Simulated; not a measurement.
# V_Sn in SnO2 (P4_2/mnm), charge −1, part 2 of 2

Wanted: the geometry of V_Sn at charge −1 in SnO2 (P4_2/mnm), and the states that it brings. We take a cell of 72 host atoms with 1 Sn taken out.

Plane-wave PAW DFT, PBEsol; relaxation and single points of a defect supercell at fixed charge in a uniform background.

So far: The starting structure; Geometry, PBEsol.

## Step 2: Geometry, PBEsol (continued)

Level of this step: plane-wave PAW DFT, PBEsol; relaxation of all atoms of a defect supercell at fixed charge in a uniform background; PAW set soft_1.

Relaxation path:

```csv
step,energy less that of the first step (eV),largest force component (eV/Å)
1,0.0000,2.5385
2,-1.5694,0.7991
3,-1.6446,0.3500
4,-1.8119,0.1728
5,-1.8287,0.1109
6,-1.8278,0.1179
7,-1.8350,0.0495
8,-1.8359,0.0271
9,-1.8363,0.0184
```

Relaxation step 6 was tried and not accepted.

The atoms that moved most (Å, from the sites as typed, ahead of the random displacement, the mean shift of all atoms taken out):

```csv
atom,dx,dy,dz,length
O28,0.029,0.123,-0.102,0.162
O34,0.027,0.113,0.112,0.161
O53,0.106,0.031,0.103,0.151
O47,0.087,0.013,-0.083,0.121
O36,-0.052,0.046,0.000,0.070
O54,0.043,-0.048,0.001,0.065
O48,0.040,-0.037,-0.016,0.056
O27,-0.049,0.021,-0.011,0.054
```

The largest force component ends at 0.0184 eV/Å, within the tolerance of 0.02 eV/Å. The energy fell by 1.84 eV, counted from the randomly displaced start.

The atoms nearest to the centre after the run:

```
atom  distance (Å)
 O68         2.042
 O18         2.072
 O47         2.169
 O53         2.186
 O28         2.192
 O34         2.197
Sn62         3.165
Sn56         3.187
```

## Step 3: Single point

The relaxed structure is kept and the sampling changed to a 2×2×2 shifted mesh. This run also reports how far each state near the gap is spread, and the spin density at the nuclei.

The sampling is now a 2×2×2 shifted mesh.

qm1_M1.point/input.yaml reads:

```yaml
crystal:
  checkpoint: "../qm1_M1.relax.run"
  host: checkpoint
total_charge: -1
basis:
  ecutwfc: 420
  xc_grid: 2
hamiltonian:
  xc: pbesol
  pseudopotentials: { kind: paw, paw: { folder: soft_1 }, xc_functional: pbe }
kpoints:
  mp_grid: { grid: [2, 2, 2], shift: [0.5, 0.5, 0.5] }
magnetization:
  spin_polarized: true
  initial_magnetization: 1
  spin_locking: { lock_magnetization: hard }
scf:
  occupations: { method: fermi_dirac, width: 0.01 }
  max_iter: 80
output:
  forces: true
  eigenvalues: true
  charged_corrections:
    epsilon: [4.6, 4.6, 4.91]
    static_epsilon: [13.48, 13.48, 10.41]
    defect_position: [0.5, 0.5, 0.666667]
  eigenstates: { localisation: true }
  populations: true
  efg: {}
checkpoint:
  read: "../qm1_M1.relax.run"
  write: "../qm1_M1.point.run"
  compress: false
  write_wavefunctions: false
  write_every: 100000
```

Launch:

```sh
> dft run input.yaml --threads 4 --pin off --max-ram 15073MiB --backend cpu --events-out ev --progress --plain --runs-dir out
```

Numbers of over 12 decimals in the logs are rounded to 6 here.

What it wrote:

```text
[...]
crystal.checkpoint: the structure is that of <dir>, a `relax` run, at its step 9: its result, under pbesol at a charge of -1 e; 71 atoms read, 0 with a starting moment; crystal.structure_sha256 for this input is
Sn: output.efg is read without spin–orbit coupling, which moves field gradients at and beside such atoms by some per cent and up to a factor of two; PAW files take it under magnetization.noncollinear and magnetization.spin_orbit
[...]
Crystal: 71 atoms, lattice volume = 876.309 Å³
Basis set: ecut = 420 eV, 17113 PW (Γ), exchange–correlation on 128×128×144 points (8 copies of the dense FFT grid, shifted against one another)
Bands: 377, of which v1, the nominal top of the filled ones, is band 306 counted from 1 (305 counted from 0)
Symmetry: 1 space group operations
[...]
k-points: 4 of 8 (time reversal used)
[...]
Stability of the state it starts from, as read at its close in the collinear treatment: not read negative (Ritz values of 1 − χ₀K, real part plus size of imaginary part, from 0.24 to 0.28, by its mixing steps under no symmetry); [...]
Starting moments: Σ|m| = 1 μB on 71 of 71 sites; this step starts from the density that it was given
[...]
iter 1 solved again at ethr=9.98e-6 eV; its pass at ethr=3.10e-3 eV (dr2=6.10e-2 eV) is discarded
[...]
SCF iter  24: F=-163747.599151 eV  HF=-163747.599151 eV  |F-HF|=1.19e-9  |Δ(HF+E_count)|=   2.24e-9  Δρ=3.12e-7 (↑3.12e-7 ↓3.02e-7)  dr2=1.73e-9  dr2_m=3.45e-10  M=1.000 μB ∫|m|=2.603 μB  ethr=1.00e-12  ⟨swp⟩=2.1  Hψ=4392  notcnv=0
SCF 1 converged in 24 iterations: F = -163747.599151 eV  dr2 = 1.73e-9
[...]
SCF converged after 24 iterations
[...]
Magnetization: 1.0000 μB (306.0000 up, 305.0000 down)
Absolute magnetization: 2.6218 μB (∫|ρ↑−ρ↓|, with the PAW one-centre terms)
[...]
Per-site moments (μB) at R_I (Å): [(-0.000239443, 0.851366), (1.4425830510545074e-5, 0.851639), (0.000987314, 0.853430), [... 68 left out ...]
Free energy (F): -163747.599151 eV
[...]
Internal energy: -163747.598408 eV  (E = F + TS)
E sigma→0 (E₀):  -163747.598780 eV
Entropy (-TS):   -0.000742 eV (-0.010 meV/atom)
Fermi energy:    8.570462 (↑ 8.501038, ↓ 8.584645) eV
[...]
--- Forces (eV/Å), atoms counted from 1 ---
  atom   1  Sn    -0.00621797    -0.00572445    -0.01652120
  atom   2  Sn     0.00287673     0.00410922     0.00848866
  [... 15 atoms left out ...]
  atom  18  O     -0.00718416    -0.01277162    -0.04071699
  [... 9 atoms left out ...]
  atom  28  O      0.00584861    -0.02342124     0.00192292
  [... 4 atoms left out ...]
  atom  33  O      0.00483495     0.00735767    -0.00912988
  atom  34  O     -0.00308763     0.01434372    -0.00349570
  [... 12 atoms left out ...]
  atom  47  O     -0.00836963     0.00977370     0.00300908
  [... 3 atoms left out ...]
  atom  51  O      0.00122516     0.00450516    -0.01636269
  [... 1 atom left out ...]
  atom  53  O      0.01559455    -0.00893493     0.00036822
  [... 2 atoms left out ...]
  atom  56  Sn    -0.00428940    -0.00797147    -0.06713189
  [... 5 atoms left out ...]
  atom  62  Sn    -0.01505400     0.01195319    -0.05500570
  [... 5 atoms left out ...]
  atom  68  O      0.00434816     0.00874179     0.02551122
  [... 3 atoms left out ...]
  max |Σ_I F_I| component: 6.50e-5 eV/Å
--- PAW observables at the nuclei: V_zz in 10²¹ V/m², potentials from the cell's mean, atoms counted from 1 ---
  [... 34 lines on atoms farther from the defect left out ...]
  atom  18  O  V_zz =    -4.544324   η = 0.7023   by run symmetry: allowed
            electrostatic potential = -626.081845 V   contact ρ = 2151.205438 e/Å³   contact ρ_s (e/Å³): all electrons +0.051839, valence +0.516567
  [... 18 lines on atoms farther from the defect left out ...]
  atom  28  O  V_zz =    -8.527224   η = 0.3477   by run symmetry: allowed
[...]
atom  33  O  V_zz =   -10.745969   η = 0.1415   by run symmetry: allowed
[...]
atom  34  O  V_zz =    -8.431060   η = 0.4256   by run symmetry: allowed
[...]
atom  47  O  V_zz =    +6.524347   η = 0.7243   by run symmetry: allowed
[...]
atom  51  O  V_zz =   -10.723443   η = 0.1551   by run symmetry: allowed
[...]
atom  53  O  V_zz =    -7.308888   η = 0.6581   by run symmetry: allowed
[...]
atom  56  Sn V_zz =    +4.498641   η = 0.6409   by run symmetry: allowed
[...]
atom  62  Sn V_zz =    +4.605145   η = 0.5880   by run symmetry: allowed
[...]
atom  68  O  V_zz =    -7.242173   η = 0.6081   by run symmetry: allowed
[...]
F Makov-Payne    = n/a  (the rows are of the electrons' constant alone; dft place-levels tells what screens the charge)
[...]
--- Band table (eV; the first three rows and the last of 8) ---
[...]
[... further k-points left out ...]
--- Löwdin populations: 71 sites ---
  site symbol       q [e]    m [muB]
     0     Sn     12.2959    -0.0009
     1     Sn     12.2968    -0.0002
  [... 15 atoms left out ...]
    17      O      6.6486     0.3385
  [... 9 atoms left out ...]
    27      O      6.6465     0.3222
  [... 4 atoms left out ...]
    32      O      6.7951     0.0008
    33      O      6.6513     0.3168
  [... 12 atoms left out ...]
    46      O      6.6731     0.1287
  [... 3 atoms left out ...]
    50      O      6.7945    -0.0034
  [... 1 atom left out ...]
    52      O      6.6564     0.2537
  [... 2 atoms left out ...]
    55     Sn     12.2848    -0.0141
  [... 5 atoms left out ...]
    61     Sn     12.2858    -0.0115
  [... 5 atoms left out ...]
    67      O      6.5663    -0.4967
  [... 3 atoms left out ...]
  spilling = 0.004952 (of n_electrons = 611.000000)
```

The job ended after 5.8 min (4 threads of Arm Neoverse V2, shared host; peak memory 6.1 GiB; 23 min of CPU time).

Under PBEsol at a 2×2×2 shifted mesh the largest force component on this structure is 0.07 eV/Å.

From eigenstates.tsv, first k-point; energies on the run's zero. The participation number counts the atoms that a state is spread over, of 71; bands count from 0.

| spin | band | energy (eV) | occupation | participation | largest share on | share |
| --- | --- | --- | --- | --- | --- | --- |
| down | 299 | 8.239 | 1.00 | 13.6 | O53 | 0.16 |
| down | 300 | 8.300 | 1.00 | 10.9 | O47 | 0.18 |
| down | 301 | 8.353 | 1.00 | 9.3 | O28 | 0.20 |
| down | 302 | 8.371 | 1.00 | 8.2 | O28 | 0.24 |
| down | 303 | 8.429 | 1.00 | 13.5 | O18 | 0.19 |
| down | 304 | 8.492 | 1.00 | 10.0 | O18 | 0.19 |
| down | 305 | 8.654 | 0.00 | 7.5 | O34 | 0.22 |
| down | 306 | 8.734 | 0.00 | 7.4 | O18 | 0.29 |
| down | 307 | 10.810 | 0.00 | 68.7 | O18 | 0.02 |
| down | 308 | 12.177 | 0.00 | 48.2 | Sn44 | 0.04 |
| down | 309 | 12.354 | 0.00 | 51.9 | Sn14 | 0.04 |
| up | 300 | 8.096 | 1.00 | 24.7 | O53 | 0.11 |
| up | 301 | 8.106 | 1.00 | 18.4 | O34 | 0.12 |
| up | 302 | 8.128 | 1.00 | 12.4 | O47 | 0.21 |
| up | 303 | 8.278 | 1.00 | 13.5 | O53 | 0.18 |
| up | 304 | 8.333 | 1.00 | 9.9 | O68 | 0.26 |
| up | 305 | 8.391 | 1.00 | 17.5 | O47 | 0.19 |
| up | 306 | 8.608 | 0.00 | 4.8 | O68 | 0.44 |
| up | 307 | 10.795 | 0.00 | 68.6 | O68 | 0.02 |
| up | 308 | 12.161 | 0.00 | 48.4 | Sn38 | 0.04 |
| up | 309 | 12.342 | 0.00 | 52.4 | Sn14 | 0.04 |
| up | 310 | 12.458 | 0.00 | 58.0 | Sn7 | 0.04 |

Under PBEsol at the first k-point of a 2×2×2 shifted mesh, the highest filled state is spin down, spread over 10 of 71 atoms, and the lowest empty one, 0.12 eV above it, is spin up, spread over 5 of 71 atoms.

Löwdin populations of the atoms near the centre, and their excess over far atoms of the same element, which can also hold differences between inequivalent host sites (the log counts sites from 0):

```csv
atom,distance from the centre (Å),electrons,excess
O68,2.04,6.566,-0.230
O18,2.07,6.649,-0.147
O47,2.17,6.673,-0.123
O53,2.19,6.656,-0.139
O28,2.19,6.647,-0.149
O34,2.20,6.651,-0.145
Sn62,3.16,12.286,-0.008
Sn56,3.19,12.285,-0.009
```

The largest moments in the atoms' spheres: O68 -0.42, O18 0.29, O28 0.27, O34 0.27, O53 0.21, O47 0.11 μB.

## Step 4: Outcome

```yaml
charge: −1
total_moment: 1.00 μB, locked in the input
energy_over_the_lowest_state_of_this_charge_uncorrected: 0.06 eV
energy_gained_in_the_first_finished_relaxation_of_this_state_as_set_up: 1.84 eV, from the randomly displaced start
largest_displacement_from_the_ideal_sites: 0.16 Å
atoms_nearest_to_the_centre: O 2.04, O 2.07, O 2.17, O 2.19, O 2.19, O 2.20 Å
highest_filled_state_at_the_first_k_point: spin down, spread over 10 of 71 atoms
lowest_empty_state_at_the_first_k_point: 0.12 eV above it, spin up, spread over 5 of 71 atoms
largest_moment_in_an_atom_s_sphere: -0.42 μB on O68
```

What this shows: With three holes on this vacancy, spin 3/2 (3 μB) is the likely ground state, so this state at a lower moment may be an excited one. At charge −1 the cell relaxes by 1.84 eV from its start (a figure that depends in part on that start) in its first finished relaxation; after the last one (PBEsol) atoms stand up to 0.16 Å from the ideal sites; at the first k-point the highest filled state is spread over 10 of 71 atoms and the lowest empty one lies 0.12 eV above it. Another run of this charge, with another spin or start, lies 0.06 eV lower under PBEsol at a 2×2×2 shifted mesh, a margin that sampling or further relaxation can turn. The energy fell by 1.836 eV from the randomly displaced start; against the sites as typed, O28 ends farthest off, by 0.16 Å, once the mean shift is taken out. What this leaves open: PBEsol makes the gap too small and tends to spread out bound carriers; spin–orbit coupling, which can matter with heavy atoms, is left out.

[Logs are printed without paths, hosts, clocks, repeated set-up lines and the standing remarks that a program may print on its own settings, such as how far it seeks lower states.]

[Hosts, paths, dates, database ids (printed as entryN), source tags and the programs' standing remarks are cut or masked in the printed files.]

[A defect's name tells the site on which it was built; relaxed atoms can leave that site.]

[For some hosts the program warned that the k-mesh of the response run may be too coarse for force constants and the static dielectric constant; such warnings are not shown here.]
